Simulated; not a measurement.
**From PBEsol to G0W0: MoS2 (2H monolayer)**

How far does one-shot GW move the PBEsol gap of MoS2 (2H monolayer)?

Program: an electronic-structure code. Level of theory: PBEsol, then G0W0 on it, plane waves, PAW. Results are calculated unless marked as measured.

**Experimental background.**

- Gap 2.161 ± 0.003 eV: free-particle direct gap at K; magneto-absorption of Rydberg excitons; 4 K; monolayer (exfoliated monolayer encapsulated in hBN, sample 1) (“Revealing exciton masses and dielectric properties of monolayer semiconductors with high magnetic fields”, 2019, pmc:6744484).

- Gap 2.44 eV: quasiparticle gap onset from absorbance critical point analysis; optical absorbance, critical point analysis; 300 K; monolayer (exfoliated monolayer on SiO2/Si) on SiO2 (“Impact of intrinsic and extrinsic imperfections on the electronic and optical properties of MoS2”, 2019, arxiv:1905.01242).

- Gap 1.84 eV: optical direct gap, main PL peak; micro-photoluminescence, 488 nm excitation; 300 K; monolayer (CVD-grown monolayer flake, before ferroelectric poling) (“Reconfigurable Local Photoluminescence of Atomically-Thin Semiconductors via Ferroelectric-Assisted Effects”, 2019, pmc:6915559).

- Gap 1.91 eV: optical gap, A exciton transition from reflectance; reflectance spectroscopy; 300 K; monolayer (pristine monolayer) on SiO2/Si (“Room-Temperature Photoluminescence Mediated by Sulfur Vacancies in 2D Molybdenum Disulfide”, 2023, pmc:10373523).

- Gap 2 eV: quasiparticle gap from STS, about 4 nm away from grain boundary; scanning tunnelling spectroscopy; 300 K; monolayer on HOPG (“Evolution of Metastable Defects and Its Effect on the Electronic Properties of MoS2 Films”, 2018, pmc:5928116).

This is a selection; 32 further reports are not listed.

## 1. Set-up

The cell holds 3 atoms: 1 Mo and 2 S. Its edges and angles: a = 3.185 Å, b = 3.185 Å, c = 33.500 Å, α = 90.0°, β = 90.0°, γ = 120.0°. Vacuum lies along c.

The start is a generated structure, not a measured one. The default PAW set here is soft_2. Its files were made with PBE. The Coulomb interaction is cut off across the vacuum.

## 2. Relaxing the structure

A relaxation at this level of theory: leftover forces would pass straight into the levels.

This step: DFT, PBEsol-D3(BJ), plane waves, PAW.

input.yaml

```yaml
crystal:
  lattice:
    - [3.185, 0.0, 0.0]
    - [-1.5925, 2.7582909111, 0.0]
    - [0.0, 0.0, 33.5]
  atoms:
    - { symbol: Mo, position: [0.3333333333, 0.6666666667, 0.5] }
    - { symbol: S, position: [0.6666666667, 0.3333333333, 0.5468656717] }
    - { symbol: S, position: [0.6666666667, 0.3333333333, 0.4531343283] }
  periodic: [true, true, false]
kpoints:
  mp_grid: { grid: [9, 9, 1] }
hamiltonian:
  xc: pbesol
  dispersion: d3bj
scf:
  occupations: { method: fermi_dirac, width: 0.02 }
relax:
  f_tol: 0.01
  max_steps: 100
  cell: {}
```

Run with:

```sh
> dft run input.yaml --threads 4 --pin off --max-ram 17510MiB --backend cpu --events-out ev --progress --plain --runs-dir out
```

Numbers of over 12 decimals in the logs are rounded to 6 here.

The log of the run:

```text
Engine: dft, aarch64-unknown-linux-gnu
Pseudopotentials: kind: paw
Pseudopotential: Mo, paw, valence charge 14, recommended cutoff 420 eV (normal), Mo.paw
Pseudopotential: S, paw, valence charge 6, recommended cutoff 420 eV (normal), S.paw
Functional definition: PBEsol
  exchange = pbesol_x
  correlation = pbesol_c
Crystal: 3 atoms, lattice volume = 294.303 Å³
Basis set: ecut = 420 eV, 5787 PW (Γ), exchange–correlation on 48×48×450 points (8 copies of the dense FFT grid, shifted against one another)
Bands: 17, of which v1, the nominal top of the filled ones, is band 13 counted from 1 (12 counted from 0)
Symmetry: 12 space group operations
Space group: P-6m2 (ITA 187), of the structure as read, at distance tolerance 6.7e-5 Å
k-points: 12 of 81 (time reversal used)
Non-local potential: Mo, projectors of the file, l = 0: 3, l = 1: 2, l = 2: 2, l = 3: 1
Non-local potential: S, projectors of the file, l = 0: 2, l = 1: 2, l = 2: 2
PAW form: soft (Blöchl's): semilocal exchange-correlation on the pseudo side does not see the compensation charge
PAW frozen core: Mo, regenerated for the run's functional, and the local potential with it (the file was generated under x = pbe(κ = 0.804, μ = 0.219515), c = pbe(β = 0.066725))
PAW frozen core: S, regenerated for the run's functional, and the local potential with it (the file was generated under x = pbe(κ = 0.804, μ = 0.219515), c = pbe(β = 0.066725))
PAW one-centre angular grid: Mo, 590 points (default); XC on 64 Gauss nodes
PAW one-centre angular grid: S, 110 points (default); XC on 64 Gauss nodes
Initial density: superposition of atomic densities (neutral atoms: chi_scale 0, normalization atom), corrected by the library's trained network
Initial wavefunctions: pseudopotential atomic-orbital guess
Functional: x = pbesol(κ = 0.804, μ = 0.123457), c = pbesol(β = 0.046)
SCF iter   1: F=—  HF=-6670.822730 eV  |F-HF|=—  |Δ(HF+E_count)|=         —  Δρ=2.99e-3  dr2=2.98e-2  ethr=1.77e-3  ⟨swp⟩=15.7  Hψ=2151  notcnv=0
preconditioner: auto → Resta (q_TF=auto, 1.821 Å⁻¹)  ε∞=2.3  [insulator: Δε(μ)=1.665 eV  Ē_g=7.968 eV  σ=0.020 eV  W_gap=1.00  n_scr=18 (ndim 8)  ℏωp=9.2 eV  f_vac=0.787  D(μ)=0.00/eV (n_scr^D=0)  ε∞_Penn≈2.3  vacuum switching on, ρ_ref=4.6e-3 e/Å³]
SCF iter   2: F=—  HF=-6670.827779 eV  |F-HF|=—  |Δ(HF+E_count)|=   5.05e-3  Δρ=2.25e-3  dr2=2.81e-2  ethr=1.15e-4  ⟨swp⟩=4.1  Hψ=575  notcnv=0
SCF iter   3: F=—  HF=-6670.824877 eV  |F-HF|=—  |Δ(HF+E_count)|=   2.90e-3  Δρ=1.15e-3  dr2=2.35e-3  ethr=1.08e-4  ⟨swp⟩=2.7  Hψ=335  notcnv=0
SCF iter   4: F=—  HF=-6670.826554 eV  |F-HF|=—  |Δ(HF+E_count)|=   1.68e-3  Δρ=3.25e-4  dr2=2.27e-4  ethr=9.02e-6  ⟨swp⟩=3.2  Hψ=461  notcnv=0
SCF iter   5: F=—  HF=-6670.826668 eV  |F-HF|=—  |Δ(HF+E_count)|=   1.14e-4  Δρ=1.19e-4  dr2=6.20e-5  ethr=8.73e-7  ⟨swp⟩=3.8  Hψ=477  notcnv=0
SCF iter   6: F=—  HF=-6670.826587 eV  |F-HF|=—  |Δ(HF+E_count)|=   8.05e-5  Δρ=4.24e-5  dr2=7.77e-6  ethr=2.39e-7  ⟨swp⟩=2.6  Hψ=341  notcnv=0
SCF iter   7: F=—  HF=-6670.826586 eV  |F-HF|=—  |Δ(HF+E_count)|=   1.01e-6  Δρ=1.07e-5  dr2=5.65e-7  ethr=2.99e-8  ⟨swp⟩=2.3  Hψ=399  notcnv=0
SCF iter   8: F=-6670.826586 eV  HF=-6670.826586 eV  |F-HF|=2.37e-8  |Δ(HF+E_count)|=   2.47e-8  Δρ=2.87e-6  dr2=2.95e-8  ethr=3.85e-10  ⟨swp⟩=7.9  Hψ=1101  notcnv=0
SCF 1 converged in 8 iterations: F = -6670.826586 eV  dr2 = 2.95e-8
  greatest PAW one-centre occupation: 0.999 electrons in one spin orbital (limit 2), on the Mo atom at site 0 (counted from 0), in its partial waves of l = 0
relax step   1: F+E_penalty+E_count = -6670.82658626 eV  Δ(F+E_penalty+E_count) = +0.000e0 eV  max|allowed force component| = 5.491e-1 eV/Å  Δτ_max = 0.0000 Å  P = -4.639 N/m  Ω = 294.303 Å³  fix = [c, alpha, beta]  reactions: c -0.000 N/m  (8 SCF iters, dr2 threshold 1.00e-7 eV, accepted)
[...]
relax step   2: F+E_penalty+E_count = -6670.88555628 eV  Δ(F+E_penalty+E_count) = -5.897e-2 eV  max|allowed force component| = 1.600e-2 eV/Å  Δτ_max = 0.0037 Å  P = +0.536 N/m  Ω = 280.245 Å³  energy of the carried Pulay correction = +1.994e-4 eV  fix = [c, alpha, beta]  reactions: c +0.000 N/m  (6 SCF iters, dr2 threshold 3.00e-7 eV, accepted)
[...]
relax step   3: F+E_penalty+E_count = -6670.88622580 eV  Δ(F+E_penalty+E_count) = -6.695e-4 eV  max|allowed force component| = 1.938e-2 eV/Å  Δτ_max = 0.0038 Å  P = -0.053 N/m  Ω = 282.105 Å³  energy of the carried Pulay correction = +1.724e-4 eV  fix = [c, alpha, beta]  reactions: c -0.000 N/m  (6 SCF iters, dr2 threshold 3.00e-7 eV, accepted)
[...]
relax step   4: F+E_penalty+E_count = -6670.88627313 eV  Δ(F+E_penalty+E_count) = -4.733e-5 eV  max|allowed force component| = 5.506e-3 eV/Å  Δτ_max = 0.0018 Å  P = -0.013 N/m  Ω = 281.813 Å³  energy of the carried Pulay correction = +1.766e-4 eV  fix = [c, alpha, beta]  reactions: c -0.000 N/m  (5 SCF iters, dr2 threshold 2.35e-8 eV, accepted)
[...]
relax step   5: F+E_penalty+E_count = -6670.88609505 eV  Δ(F+E_penalty+E_count) = +1.781e-4 eV  max|allowed force component| = 5.366e-3 eV/Å  Δτ_max = 0.0000 Å  P = -0.012 N/m  Ω = 281.813 Å³  fix = [c, alpha, beta]  reactions: c -0.000 N/m  stress off target by 1.23e-2 N/m on what of the cell is left free  SCF on the basis re-selected at this cell (its energy is not comparable with the rows above)  (6 SCF iters)
basis re-selected at this cell: Δ(F+E_penalty+E_count) = +1.781e-4 eV, ΔP = +0.001 N/m vs the last step (what re-selecting the basis moved, of the pressure what is left beyond the Pulay correction that the steps carried, after the strain that the cell walked since its last selection, with what the two solves' SCF thresholds leave and, on support functions, any second-order correction that the steps lacked; it is no m [...]
SCF converged after 6 iterations
Free energy (F): -6670.886095 eV
Harris-Foulkes:  -6670.886095 eV  (|F-HF|=7.28e-12)
Internal energy: -6670.886095 eV  (E = F + TS)
E sigma→0 (E₀):  -6670.886095 eV
Fermi energy:    -4.988446 eV
--- Per-component energies (eV) ---
  E_band       = -576.462351
  E_kinetic    = 657.634692
  E_local      = -52291.792336  (includes V_loc(G=0)·N_el)
  E_nonlocal   = 201.464304
  E_hartree    = 25708.045762
  E_xc         = -376.064469
  E_vxc        = -405.044840  (∫ρ·V_xc dr)
  E_paw        = -4311.980866  (= ΣΔE_a)
  E_vpaw       = -154.815370  (= ΣTr[D̂ρ^β])
  E_aug_tail   = 0.000032  (compensation charges beyond the density's cutoff)
  E_ewald      = 23742.223115
  E_disp       = -0.749526  (pairwise vdW)
  E_core_change = 0.333198  (= ΣΔE_core)
  E_smearing   = -0.000000  (= −TS)
  E_closure    = 0.000000  (closes the sum)
  Σ components = -6670.886095   (vs F -6670.886095, Δ=0.00e0)
--- Forces (eV/Å), atoms counted from 1 ---
  atom   1  Mo    -0.00000000    -0.00000000    -0.00000000
  atom   2  S     -0.00000000    -0.00000000    -0.00536614
  atom   3  S     -0.00000000    -0.00000000     0.00536614
  max |Σ_I F_I| component: 1.76e-16 eV/Å
--- 2D stress c σ (N/m, compression-positive) ---
       -0.012331      -0.000000       0.000000
       -0.000000      -0.012331       0.000000
        0.000000       0.000000      -0.000000
  P = ½ c Tr σ = -0.0123 N/m
--- Relaxed structure (4 steps of the walk, 4 accepted, 1 SCFs on fresh bases) ---
  F+E_penalty+E_count = -6670.88609505 eV   max|allowed force component| = 5.366e-3 eV/Å   (the final SCF, on the basis selected at the relaxed cell)
  cell:  # Å, volume = 281.8134 Å³
    - [3.116687, -3.79215472820219e-18, 0]
    - [-1.558343, 2.699130, 0]
    - [0, 0, 33.5]
  atoms:
    - { symbol: Mo, position: [0.333333, 0.666667, 0.500000] }
    - { symbol: S, position: [0.666667, 0.333333, 0.546697] }
    - { symbol: S, position: [0.666667, 0.333333, 0.453303] }
```

Wall time 7.8 s (4 threads of Arm Neoverse V1, shared host); peak memory 0.51 GiB; 28 s of CPU time.

Step by step:

```csv
step,energy less that of the first step (eV),largest force component (eV/Å),volume (Å³)
1,0.0000,0.5491,294.30
2,-0.0590,0.0160,280.25
3,-0.0596,0.0194,282.11
4,-0.0597,0.0055,281.81
5*,-0.0595,0.0054,281.81
```

Relaxation steps marked * repeat the geometry before them on a plane-wave basis chosen anew for their cell, so energy and pressure can jump there.

The run keeps the 12 symmetry operations that it works with, so distortions that break them were not tested.

```csv
cell as run,before,after,change
a (Å),3.185,3.117,-2.1 %
b (Å),3.185,3.117,-2.1 %
```

Final coordinates:

```xyz
3
Lattice="3.1167 0.0000 0.0000 -1.5583 2.6991 0.0000 0.0000 0.0000 33.5000" Properties=species:S:1:pos:R:3
Mo    0.0000    1.7994   16.7500
S     1.5583    0.8997   18.3143
S     1.5583    0.8997   15.1857
```

## 3. Bands along the symmetry lines

Levels along a band path, at the cheap level, show where the edges lie and whether the meshes to come will hold them.

This step: DFT, PBEsol, plane waves, PAW.

The cell differs from the one that the last finished run ended in (c 33.500 → 29.500 Å).

input.yaml

```yaml
crystal:
  lattice:
    - [3.1166866135, 0.0, 0.0]
    - [-1.5583433068, 2.699129783, 0.0]
    - [0.0, 0.0, 29.5]
  atoms:
    - { symbol: Mo, position: [0.3333333333, 0.6666666667, 0.5] }
    - { symbol: S, position: [0.6666666667, 0.3333333333, 0.553028552] }
    - { symbol: S, position: [0.6666666667, 0.3333333333, 0.446971448] }
  periodic: [true, true, false]
kpoints:
  mp_grid: { grid: [9, 9, 1] }
  band_path:
    path:
      - [0, 0, 0]
      - [0.5, 0, 0]
      - [0.3333333333333, 0.3333333333333, 0]
      - [0, 0, 0]
    npoints: 10
hamiltonian:
  xc: pbesol
scf:
  occupations: { method: fermi_dirac, width: 0.02 }
  n_extra_bands: 5
output:
  eigenvalues: true
  forces: true
  stress: true
  write_density: true
  write_potential: true
  elf: true
  volumetric_format: npy
```

The log of the run:

```text
[...]
Crystal: 3 atoms, lattice volume = 248.164 Å³
Basis set: ecut = 420 eV, 4803 PW (Γ), exchange–correlation on 48×48×400 points (8 copies of the dense FFT grid, shifted against one another)
Bands: 18, of which v1, the nominal top of the filled ones, is band 13 counted from 1 (12 counted from 0)
Symmetry: 12 space group operations
[...]
k-points: 12 of 81 (time reversal used)
[...]
SCF iter   1: F=—  HF=-6670.133637 eV  |F-HF|=—  |Δ(HF+E_count)|=         —  Δρ=3.44e-3  dr2=3.92e-2  ethr=1.77e-3  ⟨swp⟩=17.7  Hψ=2381  notcnv=0
[...]
SCF iter   7: F=-6670.136569 eV  HF=-6670.136569 eV  |F-HF|=3.67e-8  |Δ(HF+E_count)|=   6.53e-8  Δρ=2.68e-6  dr2=8.91e-9  ethr=3.85e-10  ⟨swp⟩=26.8  Hψ=2754  notcnv=0
SCF 1 converged in 7 iterations: F = -6670.136569 eV  dr2 = 8.91e-9
[...]
NSCF: frozen V_eff on 31 k-points
WARN: The input density's exchange-correlation potential varies sharply where the density is thin. Do not read a vacuum level from v_tot or v_xc, or from such a field of the output density. On a cell that repeats whose density bears no net charge and no dipole along the vacuum's axis use v_es (v_loc + v_h of the components); under efield.dipole_correction with no amplitude use v_es + v_field, which holds any external [...]
SCF converged after 7 iterations
Free energy (F): -6670.136569 eV
[...]
Internal energy: -6670.136569 eV  (E = F + TS)
E sigma→0 (E₀):  -6670.136569 eV
Fermi energy:    -4.988307 eV
[...]
--- Forces (eV/Å), atoms counted from 1 ---
  atom   1  Mo     0.00000000     0.00000000    -0.00000000
  atom   2  S     -0.00000000     0.00000000     0.04775783
  atom   3  S     -0.00000000     0.00000000    -0.04775783
  max |Σ_I F_I| component: 3.24e-17 eV/Å
--- 2D stress c σ (N/m, compression-positive) ---
        1.462098      -0.000000       0.000000
       -0.000000       1.462098       0.000000
        0.000000       0.000000       0.000000
  P = ½ c Tr σ = 1.4621 N/m
--- Band table (eV; the first three rows and the last of 12) ---
  k-point 0: bands = [... 9 lower, -7.8757, -7.3525, -7.3525, -6.1022, -2.9845, -2.9845, -2.7226, -2.7226, ... 1 higher]
  k-point 1: bands = [... 9 lower, -8.3199, -7.6533, -7.0171, -6.1761, -3.2441, -3.1995, -2.9398, -2.6616, ... 1 higher]
  k-point 2: bands = [... 9 lower, -8.2604, -7.7792, -7.1947, -6.6076, -3.7533, -3.3442, -3.0275, -2.0572, ... 1 higher]
  k-point 11: bands = [... 9 lower, -9.5140, -8.9437, -8.1765, -5.9359, -4.0395, -2.9306, -2.1766, -0.7003, ... 1 higher]
```

Run time: 4.4 s. Hardware: 4 threads; peak memory 0.49 GiB.

Numbers from this step:

```yaml
filled_bands: 13
gap: 1.896 eV
valence_top_at: K
conduction_bottom_at: K
least_direct_gap: 1.896 eV
cell_height: 29.5 Å
thickness_between_outer_atoms: 3.129 Å
ionisation_potential_top_face: 5.936 eV
electron_affinity_top_face: 4.040 eV
```

The gap is direct, at (0.333, 0.333, 0.000).

The electronic bands at the labelled points (eV, zero at the top of the highest nominally filled band):

```csv
point,band 10,band 11,band 12,band 13,band 14,band 15,band 16,band 17
Γ,-1.94,-1.42,-1.42,-0.17,2.95,2.95,3.21,3.21
halfway,-2.48,-1.68,-1.38,-0.82,2.18,2.51,3.05,4.01
M,-3.20,-1.99,-0.83,-0.68,2.49,2.97,3.96,4.52
halfway,-3.25,-2.38,-1.97,-0.30,2.36,3.28,3.54,4.61
K,-3.58,-3.01,-2.24,0.00,1.90,3.01,3.76,5.24
halfway,-3.31,-1.94,-1.03,-0.82,1.93,2.63,2.79,4.40
Γ,-1.94,-1.42,-1.42,-0.17,2.95,2.95,3.21,3.21
```

ELF in the ca plane at fractional y = 0.333, with atoms of S within 0.2 Å of it. It is the smooth field of the valence electrons, not physical close to the nuclei.

Ten even steps from '0' (0.00) to '9' (0.95), each cell a mean:
```
00000000000000136888886312588898742000000000
00000000000001368997367523774599974100000000
00000000000001368995037523650299975200000000
00000000000000258997567423675699974100000000
00000000000000025788886322578888631000000000
00000000000000001234542232235542100000000000
00000000000000000001221243112110000000000000
00000000000000001345653222246653200000000000
```
Columns run along c (16.0 Å, from fractional 0.20 to 0.74 of the cell), rows up along a (3.1 Å). Atoms in or near the plane, at fractional coordinates: S at (0.55, 0.67), S at (0.45, 0.67).

Electrostatic potential energy in the ca plane at fractional y = 0.333, with atoms of S within 0.2 Å of it. With pseudopotentials it is smooth inside the atoms' cores, unlike the true potential.

Ten even steps from '0' (-41 eV) to '9' (0 eV), each cell a mean:
```
99999999999999999974347777763368999999999999
99999999999999999840004888610017999999999999
99999999999999999820103788501106999999999999
99999999999999999850004888620027999999999999
99999999999999999985457777764479999999999999
99999999999999999998887645788899999999999999
99999999999999999999987534689999999999999999
99999999999999999998887655788899999999999999
```
Columns run along c (16.0 Å, from fractional 0.20 to 0.74 of the cell; values clipped at the 3rd and 97th percentile), rows up along a (3.1 Å). Atoms in or near the plane, at fractional coordinates: S at (0.55, 0.67), S at (0.45, 0.67).

[end of part 1 of 2]

[Paths, hosts, dates, memory and timing lines, banners, echoed tables and standing remarks are left out of the program output.]

[Logs are printed without paths, hosts, clocks, repeated set-up lines and the standing remarks that a program may print on its own settings, such as how far it seeks lower states.]

[Runs of the session that timed out or met a known fault of the program may be left out.]

[Cells called generated may have been cut or substituted from an entry of the Crystallography Open Database or the Materials Project.]

[Hosts, paths, dates, database ids (printed as entryN), source tags and the programs' standing remarks are cut or masked in the printed files.]
